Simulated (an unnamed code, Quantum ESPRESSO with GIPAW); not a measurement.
# SiC: from the crystal structure to its NMR spectrum

Aim: the magnetic shielding of every site in SiC.

Program: Quantum ESPRESSO with GIPAW 8.0dev (patched build). Level of theory: DFT, PBEsol, plane-wave PAW (pslibrary 1.0.0 recipes), scalar-relativistic, GIPAW; a patched development version of the program. Results are calculated unless marked as measured.

### 1. The starting structure

Symmetry: P6_3mc, No. 186, hexagonal system. Conventional cell: a = 3.076 Å, b = 3.076 Å, c = 10.071 Å, α = 90.00°, β = 90.00°, γ = 120.00°. Nearest to Si lie 4 C at 1.88 to 1.89 Å. Nearest to C lie 4 Si at 1.88 to 1.89 Å. Nearest to C lie 4 Si at 1.88 to 1.89 Å. Farther neighbours are not listed.

The cell is a computed entry of the Materials Project; it need not be the form that is stable at ambient conditions.

### 2. Ground state

First the ground state. The response equations take the occupied wavefunctions as exact, so conv_thr is set much tighter than for an energy. No empty states are asked for: the response is solved without them. The mesh has a spacing of 0.24 Å⁻¹ at most. The PAW files were made with ld1.x from the pslibrary 1.0.0 recipes, with GIPAW reconstruction switched on.

scf.in

```
&control
  calculation = 'scf'
  prefix = 'x'
  outdir = './tmp/'
  pseudo_dir = './'
/
&system
  ibrav = 0
  nat = 8
  ntyp = 2
  ecutwfc = 55
  ecutrho = 330
  nbnd = 16
/
&electrons
  conv_thr = 1.0d-10
  mixing_beta = 0.7
  electron_maxstep = 100
/
ATOMIC_SPECIES
  Si 28.085 Si.pbesol-n-kjpaw_psl.1.0.0-gipaw.UPF
  C 12.011 C.pbesol-n-kjpaw_psl.1.0.0-gipaw.UPF
CELL_PARAMETERS angstrom
  3.07569415 0.00000000 0.00000000
  -1.53784707 2.66362927 0.00000000
  0.00000000 0.00000000 10.07064648
ATOMIC_POSITIONS crystal
  Si 0.00000000 0.00000000 0.18789438
  Si 0.00000000 0.00000000 0.68789438
  Si 0.33333333 0.66666667 0.43784198
  Si 0.66666667 0.33333333 0.93784198
  C 0.00000000 0.00000000 0.00046005
  C 0.00000000 0.00000000 0.50046005
  C 0.33333333 0.66666667 0.24980259
  C 0.66666667 0.33333333 0.74980259
K_POINTS automatic
  10 10 3 1 1 1
```

On the command line:

```sh
mpirun -np 4 pw.x -nk 4 -in scf.in > scf.out
```

Log:

```text
using ibrav=0 with symmetry is DISCOURAGED, use correct ibrav instead

     bravais-lattice index     =            0
     lattice parameter (alat)  =       5.8122  a.u.
     unit-cell volume          =     556.7637 (a.u.)^3
     number of atoms/cell      =            8
     number of atomic types    =            2
     number of electrons       =        32.00
     number of Kohn-Sham states=           16
     kinetic-energy cutoff     =      55.0000  Ry
     charge density cutoff     =     330.0000  Ry
     scf convergence threshold =      1.0E-10
     mixing beta               =       0.7000
     number of iterations used =            8  plain     mixing
     Exchange-correlation= SLA-PW-PSX-PSC
                           (   1   4  10   8   0   0   0)
[...]
Si                4.00    28.08500     Si( 1.00)
     C                 4.00    12.01100     C ( 1.00)

     12 Sym. Ops. (no inversion) found ( 6 have fractional translation)
[...]
number of k points=    60
[...]
Dense  grid:    56403 G-vectors     FFT dimensions: (  36,  36, 120)

     Smooth grid:    30671 G-vectors     FFT dimensions: (  27,  27,  90)

     Check: negative core charge=   -0.000004

     Initial potential from superposition of free atoms

     starting charge      31.9977, renormalised to      32.0000
     Starting wfcs are   32 randomized atomic wfcs

     Self-consistent Calculation

     iteration #  1     ecut=    55.00 Ry     beta= 0.70
     Davidson diagonalization with overlap
     ethr =  1.00E-02,  avg # of iterations =  2.0

     total energy              =    -254.56166944 Ry
     estimated scf accuracy    <       1.67208947 Ry

     iteration #  2     ecut=    55.00 Ry     beta= 0.70
     Davidson diagonalization with overlap
     ethr =  5.23E-03,  avg # of iterations =  2.9

     total energy              =    -255.13976394 Ry
     estimated scf accuracy    <       0.38858354 Ry

     iteration #  3     ecut=    55.00 Ry     beta= 0.70
     Davidson diagonalization with overlap
     ethr =  1.21E-03,  avg # of iterations =  2.0

     total energy              =    -255.14287415 Ry
     estimated scf accuracy    <       0.04125082 Ry

[...]
total energy              =    -255.17033998 Ry
[...]
iteration # 31     ecut=    55.00 Ry     beta= 0.70
     Davidson diagonalization with overlap
     ethr =  7.91E-13,  avg # of iterations =  2.1

     total energy              =    -255.17033998 Ry
     estimated scf accuracy    <          1.9E-10 Ry

     iteration # 32     ecut=    55.00 Ry     beta= 0.70
     Davidson diagonalization with overlap
     ethr =  5.85E-13,  avg # of iterations =  2.1

     End of self-consistent calculation
     [one-electron energies left out]

!    total energy              =    -255.17033998 Ry
     total all-electron energy =     -2619.815027 Ry
     estimated scf accuracy    <          3.0E-12 Ry

     The total energy is the sum of the following terms:
     one-electron contribution =      24.55683451 Ry
     hartree contribution      =       9.23031823 Ry
     xc contribution           =     -43.36998200 Ry
     ewald contribution        =     -83.75327147 Ry
     one-center paw contrib.   =    -161.83423925 Ry

     convergence has been achieved in  32 iterations
[...]
JOB DONE.
```

The job ended after 68 s (4 MPI ranks of Arm Neoverse V2, shared host; peak memory 0.64 GiB; 4.5 min of CPU time).

It converged in 32 cycles to an estimated accuracy of 3e-12 Ry, on 60 irreducible k-points.

### 3. Shieldings

The job finds the current that a weak uniform field induces (applied as a long wave, q_gipaw) and the field that this current makes at each nucleus. On atoms with p or d valence electrons much of the paramagnetic part arises close to the nucleus, where the PAW partial waves rebuild the true states. pawproj makes the reconstruction use the PAW data sets' own projectors.

nmr.in

```
&inputgipaw
  job = 'nmr'
  prefix = 'x'
  tmp_dir = './tmp/'
  restart_mode = 'from_scratch'
  verbosity = 'low'
  q_gipaw = 0.01
  spline_ps = .true.
  conv_threshold = 1.0d-11
  use_nmr_macroscopic_shape = .false.
  pawproj(1) = .true.
  pawproj(2) = .true.
/
```

On the command line:

```sh
mpirun -np 4 gipaw.x -in nmr.in > nmr.out
```

Log:

```text
[banner, memory and clock lines left out]
[a note of our patched build left out]

     Parallelizing q-star over 1 images

     IMPORTANT: XC functional enforced from input :
     Exchange-correlation= PBESOL
                           (   1   4  10   8   0   0   0)
     Any further DFT definition will be discarded
     Please, verify this is what you really want

     Check: negative core charge=   -0.000004
[...]
WARNING: some symmetry operations do not permute x, y and z, so the susceptibility and the shape term are
     wrong: all shieldings move alike (in wurtzite BN nosym gave 13 and 6 ppm more at 3 and 6 points an axis).
     Run pw.x with nosym, and raise the mesh until the susceptibility stays

     alpha_pv=     30.8204 eV

     spline_ps is .false., expect some extrapolation errors

     q-space interpolation up to    66.00 Rydberg

     GIPAW job: nmr
     NMR macroscopic correction: no
[...]
Computing the magnetic susceptibility     isolve=0    ethr=  0.1000E-10
     Starting from scratch
     k-point #    1 of    60      pool #  1    cpu time:       0.7
[...]
End of magnetic susceptibility calculation

     f-sum rule (1st term):
           -32.2096          0.0000          0.0000
             0.0000        -32.2096          0.0000
             0.0000          0.0000        -32.2137

     f-sum rule (2nd term):
            -0.2218          0.0000          0.0000
             0.0000         -0.2218          0.0000
            -0.0000         -0.0000         -0.2222

     f-sum rule (should be   -32.4389):
           -32.4314          0.0000          0.0000
             0.0000        -32.4314          0.0000
            -0.0000         -0.0000        -32.4360

[... susceptibilities left out ...]
     Contributions to the NMR chemical shifts: -------------------------------

     Macroscopic shape contribution in ppm:                    0.00
             0.0000          0.0000          0.0000
             0.0000          0.0000          0.0000
             0.0000          0.0000          0.0000

     Core contribution in ppm:

     Atom  1  Si  pos: (  0.000000  0.000000  0.615217)  core sigma:         836.91
     Atom  2  Si  pos: (  0.000000  0.000000  2.252350)  core sigma:         836.91
     Atom  3  Si  pos: ( -0.000000  0.577350  1.433612)  core sigma:         836.91
     Atom  4  Si  pos: (  0.500000  0.288675  3.070746)  core sigma:         836.91
     Atom  5  C   pos: (  0.000000  0.000000  0.001506)  core sigma:         199.99
     Atom  6  C   pos: (  0.000000  0.000000  1.638640)  core sigma:         199.99
     Atom  7  C   pos: ( -0.000000  0.577350  0.817921)  core sigma:         199.99
     Atom  8  C   pos: (  0.500000  0.288675  2.455055)  core sigma:         199.99

     Bare contribution in ppm:

     Atom  1  Si  pos: (  0.000000  0.000000  0.615217)  bare sigma:         -28.96
[...]
Atom  2  Si  pos: (  0.000000  0.000000  2.252350)  bare sigma:         -28.96
[...]
Atom  3  Si  pos: ( -0.000000  0.577350  1.433612)  bare sigma:         -29.15
[...]
Atom  4  Si  pos: (  0.500000  0.288675  3.070746)  bare sigma:         -29.15
[...]
Atom  5  C   pos: (  0.000000  0.000000  0.001506)  bare sigma:           0.87
[...]
Atom  6  C   pos: (  0.000000  0.000000  1.638640)  bare sigma:           0.87
[...]
Atom  7  C   pos: ( -0.000000  0.577350  0.817921)  bare sigma:          -4.03
[...]
Atom  8  C   pos: (  0.500000  0.288675  2.455055)  bare sigma:          -4.03
[...]
Diamagnetic contribution in ppm:

     Atom  1  Si  pos: (  0.000000  0.000000  0.615217)  dia sigma:           1.85
[...]
Atom  2  Si  pos: (  0.000000  0.000000  2.252350)  dia sigma:           1.85
[...]
Atom  3  Si  pos: ( -0.000000  0.577350  1.433612)  dia sigma:           1.85
[...]
Atom  4  Si  pos: (  0.500000  0.288675  3.070746)  dia sigma:           1.85
[...]
Atom  5  C   pos: (  0.000000  0.000000  0.001506)  dia sigma:           4.67
[...]
Atom  6  C   pos: (  0.000000  0.000000  1.638640)  dia sigma:           4.67
[...]
Atom  7  C   pos: ( -0.000000  0.577350  0.817921)  dia sigma:           4.67
[...]
Atom  8  C   pos: (  0.500000  0.288675  2.455055)  dia sigma:           4.67
[...]
Paramagnetic contribution in ppm:

     Atom  1  Si  pos: (  0.000000  0.000000  0.615217)  para sigma:        -467.49
[...]
Atom  2  Si  pos: (  0.000000  0.000000  2.252350)  para sigma:        -467.49
[...]
Atom  3  Si  pos: ( -0.000000  0.577350  1.433612)  para sigma:        -471.35
[...]
Atom  4  Si  pos: (  0.500000  0.288675  3.070746)  para sigma:        -471.35
[...]
Atom  5  C   pos: (  0.000000  0.000000  0.001506)  para sigma:         -31.57
[...]
Atom  6  C   pos: (  0.000000  0.000000  1.638640)  para sigma:         -31.57
[...]
Atom  7  C   pos: ( -0.000000  0.577350  0.817921)  para sigma:         -36.26
[...]
Atom  8  C   pos: (  0.500000  0.288675  2.455055)  para sigma:         -36.26
[...]
Paramagnetic US occ-occ contribution in ppm:

     Atom  1  Si  pos: (  0.000000  0.000000  0.615217)  para_oo sigma:          -1.09
[...]
Atom  2  Si  pos: (  0.000000  0.000000  2.252350)  para_oo sigma:          -1.09
[...]
Atom  3  Si  pos: ( -0.000000  0.577350  1.433612)  para_oo sigma:          -1.02
[...]
Atom  4  Si  pos: (  0.500000  0.288675  3.070746)  para_oo sigma:          -1.02
[...]
Atom  5  C   pos: (  0.000000  0.000000  0.001506)  para_oo sigma:          -0.34
[...]
Atom  6  C   pos: (  0.000000  0.000000  1.638640)  para_oo sigma:          -0.34
[...]
Atom  7  C   pos: ( -0.000000  0.577350  0.817921)  para_oo sigma:          -0.33
[...]
Atom  8  C   pos: (  0.500000  0.288675  2.455055)  para_oo sigma:          -0.33
[...]
Paramagnetic US L_R Q_R contribution in ppm:

     Atom  1  Si  pos: (  0.000000  0.000000  0.615217)  para_lq sigma:          17.31
[...]
Atom  2  Si  pos: (  0.000000  0.000000  2.252350)  para_lq sigma:          17.31
[...]
Atom  3  Si  pos: ( -0.000000  0.577350  1.433612)  para_lq sigma:          17.43
[...]
Atom  4  Si  pos: (  0.500000  0.288675  3.070746)  para_lq sigma:          17.43
[...]
Atom  5  C   pos: (  0.000000  0.000000  0.001506)  para_lq sigma:         -24.81
[...]
Atom  6  C   pos: (  0.000000  0.000000  1.638640)  para_lq sigma:         -24.81
[...]
Atom  7  C   pos: ( -0.000000  0.577350  0.817921)  para_lq sigma:         -24.79
[...]
Atom  8  C   pos: (  0.500000  0.288675  2.455055)  para_lq sigma:         -24.79
[...]
Total NMR chemical shifts in ppm: ---------------------------------------
     (adopting the Simpson convention for anisotropy and asymmetry)-----------

     Atom  1  Si  pos: (  0.000000  0.000000  0.615217)  Total sigma:         358.53
           355.9562          0.0000          0.0000
             0.0000        355.9562         -0.0000
             0.0000         -0.0000        363.6774

     Si      1    anisotropy:      7.72    eta:    0.0000
[...]
Atom  2  Si  pos: (  0.000000  0.000000  2.252350)  Total sigma:         358.53
[... its tensor is left out ...]
     Atom  3  Si  pos: ( -0.000000  0.577350  1.433612)  Total sigma:         354.67
           358.2008          0.0000         -0.0000
             0.0000        358.2008          0.0000
            -0.0000          0.0000        347.6077

     Si      3    anisotropy:    -10.59    eta:    0.0000
[...]
Atom  4  Si  pos: (  0.500000  0.288675  3.070746)  Total sigma:         354.67
[... its tensor is left out ...]
     Atom  5  C   pos: (  0.000000  0.000000  0.001506)  Total sigma:         148.79
           152.9439          0.0000          0.0000
             0.0000        152.9439         -0.0000
             0.0000         -0.0000        140.4959

     C       5    anisotropy:    -12.45    eta:    0.0000
[...]
Atom  6  C   pos: (  0.000000  0.000000  1.638640)  Total sigma:         148.79
[... its tensor is left out ...]
     Atom  7  C   pos: ( -0.000000  0.577350  0.817921)  Total sigma:         139.24
           134.7488          0.0000         -0.0000
             0.0000        134.7488          0.0000
            -0.0000          0.0000        148.2286

     C       7    anisotropy:     13.48    eta:    0.0000
[...]
Atom  8  C   pos: (  0.500000  0.288675  2.455055)  Total sigma:         139.24
[... its tensor is left out ...]
```

It took 7 min on 4 MPI ranks; peak memory 0.36 GiB; 28 min of CPU time.

The f-sum rule is met to 0.0075 of 32.4 (0.02 %). Converged shieldings require that this miss be small, but a small miss does not prove them. gipaw.x warns that with these symmetry operations the susceptibility and the shape term are unreliable; the other terms are not touched.

From the symmetric part of each tensor, with principal values σ11 ≤ σ22 ≤ σ33: σ_iso is their mean, the span is σ33 − σ11 and the skew 3(σ_iso − σ22)/span. (gipaw.x prints an anisotropy in another convention.)

| site | atom no. | atoms in cell | σ_iso (ppm) | span (ppm) | skew |
| --- | --- | --- | --- | --- | --- |
| Si(1) | 1 | 2 | 358.5 | 7.7 | 1.00 |
| Si(2) | 3 | 2 | 354.7 | 10.6 | -1.00 |
| C(1) | 5 | 2 | 148.8 | 12.4 | -1.00 |
| C(2) | 7 | 2 | 139.2 | 13.5 | 1.00 |

The macroscopic shape term is switched off. For a spherical sample the valence susceptibility of this run would add about 6 ppm to every site, a rough estimate, since the susceptibility converges slowly and lacks part of the PAW terms, above all in hexagonal and trigonal cells. Differences within the crystal don't depend on it, but shieldings of different compounds can't be compared to better than a few ppm without it.

An axis of order three or more runs through Si(1), Si(2), C(1) and C(2), so two principal values coincide and the skew is ±1. In this run the largest span is that of C(2) (site symmetry 3m), with principal values 134.7, 134.7 and 148.2 ppm.

### 4. From shieldings to shifts

A shielding is counted from the bare nucleus and a shift from a reference compound, with the opposite sign. A fitted line does better than one reference, as its slope takes up part of the functional's error.

Shifts follow from reference lines fitted to measured solids with this functional and these files. 29Si bound to N, or without O or F neighbours: δ = (329.7 − σ) / 1.076, zero at TMS, fitted to 5 measured values, from LiSiNO, Si2N2O and Si3N4, with a scatter of 3.6 ppm r.m.s. (this compound left out), with σ taken with the shape term of a sphere (6.1 ppm here); 13C: δ = (162.2 − σ), zero at TMS, fitted to 5 measured values, from C, KHCO3, Li2CO3, MgCO3 and Na2CO3, with a scatter of 0.82 ppm r.m.s. (this compound left out), on σ without the shape term. Kinds of site that fitted badly were split off after the misses were seen, so the scatter is that of the points kept.

Covalently bonded atoms count as neighbours within 1.18 times the sum of their radii. Otherwise a cation's neighbours lie within 1.2 times its shortest bond (1.3 for large cations, each anion's radius taken off where they differ), and an anion's are the cations that count it.

| site | atom no. | atoms in cell | surroundings | bonds (Å) | δ_iso (ppm) |
| --- | --- | --- | --- | --- | --- |
| Si(1) | 1 | 2 | SiC4 | 1.88 to 1.89 | -32.4 |
| Si(2) | 3 | 2 | SiC4 | 1.88 to 1.89 | -28.9 |
| C(1) | 5 | 2 | CSi4 | 1.885 | 13.4 |
| C(2) | 7 | 2 | CSi4 | 1.88 to 1.89 | 22.9 |

The 2 Si sites spread over 3.9 ppm in shielding, from Si(2) (least shielded) to Si(1). The 2 C sites spread over 9.6 ppm in shielding, from C(2) (least shielded) to C(1).

Simulated spectrum: 29Si MAS at 10 kHz, 16.4 T (138.8 MHz), lines broadened by 0.8 ppm; rigid lattice, with dipolar and J couplings left out. Its lines over 1.5 % of the strongest:

| δ (ppm) | area |
| --- | --- |
| -28.9 | 1.00 |
| -32.4 | 1.00 |

At this broadening the 2 isotropic lines are resolved.

Simulated spectrum: 13C MAS at 10 kHz, 16.4 T (175.6 MHz), lines broadened by 0.8 ppm; rigid lattice, with dipolar and J couplings left out. Its lines over 1.5 % of the strongest:

| δ (ppm) | area |
| --- | --- |
| 22.9 | 1.00 |
| 13.4 | 1.00 |

At this broadening the 2 isotropic lines are resolved.

### 5. What the settings change

Each row names what was changed: another mesh tests the sampling of the zone; another functional shows how far the paramagnetic term hangs on the exchange-correlation form; another cutoff tests the basis.

Changes of σ_iso (ppm) against the run above (PBEsol, cutoffs 55 and 330 Ry, mesh 10×10×3, 33 min). Times are CPU times of pw.x and gipaw.x together, on 4 MPI ranks of Arm Neoverse V2, shared host; on a shared host they are rough.

| run | CPU time | f-sum miss | Si(1) | Si(2) | C(1) | C(2) |
| --- | --- | --- | --- | --- | --- | --- |
| mesh 13×13×4 | 54 min | 7.0e-4 | -0.1 | +0.1 | -0.0 | +0.1 |
| PBE | 29 min | 0.0066 | +0.2 | +0.4 | +0.9 | +1.4 |
| cutoffs 45 and 330 Ry | 22 min | 0.0096 | -0.0 | -0.0 | +0.1 | +0.1 |

The largest move is +1.4 ppm, on C(2), from PBE.

### 6. Results

```yaml
29si_shift: -28.9, -32.4 ppm
13c_shift: 22.9, 13.4 ppm
```

In words: 29Si has 2 sites, in the ratio 1:1: Si(2) (SiC4) at a shift of -28.9 and Si(1) (SiC4) at a shift of -32.4 ppm. 13C has 2 sites, in the ratio 1:1: C(2) (CSi4) at a shift of 22.9 and C(1) (CSi4) at a shift of 13.4 ppm. Going to mesh 13×13×4 changes no isotropic shielding by more than 0.13 ppm, so the main run is converged in that respect. A higher cutoff was not carried through on these files. The cheaper run with cutoffs 45 and 330 Ry takes about 65 % of the time and is off by 0.026 ppm on Si(1), and by 0.1 ppm at most. The largest change with the functional is 1.4 ppm in absolute shielding; part of that drops out once each functional has its own reference line. This build of gipaw.x prints that it is not audited and that its numbers are no references by themselves. It also reports spline_ps as false although the input sets it; why was not traced. The sphere term behind these shifts is unreliable in hexagonal and trigonal cells, by up to a few ppm.

[Banner, clock, file and message-heading lines were taken out of the pw.x and gipaw.x logs.]

[Logs are printed without paths, hosts, clocks, repeated set-up lines and the standing remarks that a program may print on its own settings, such as how far it seeks lower states.]

[Hosts, paths, dates, database ids (printed as entryN), source tags and the programs' standing remarks are cut or masked in the printed files.]

[Where no reference line passes its bar on scatter, no shift is given, so a measured shift of this compound may stand uncompared.]
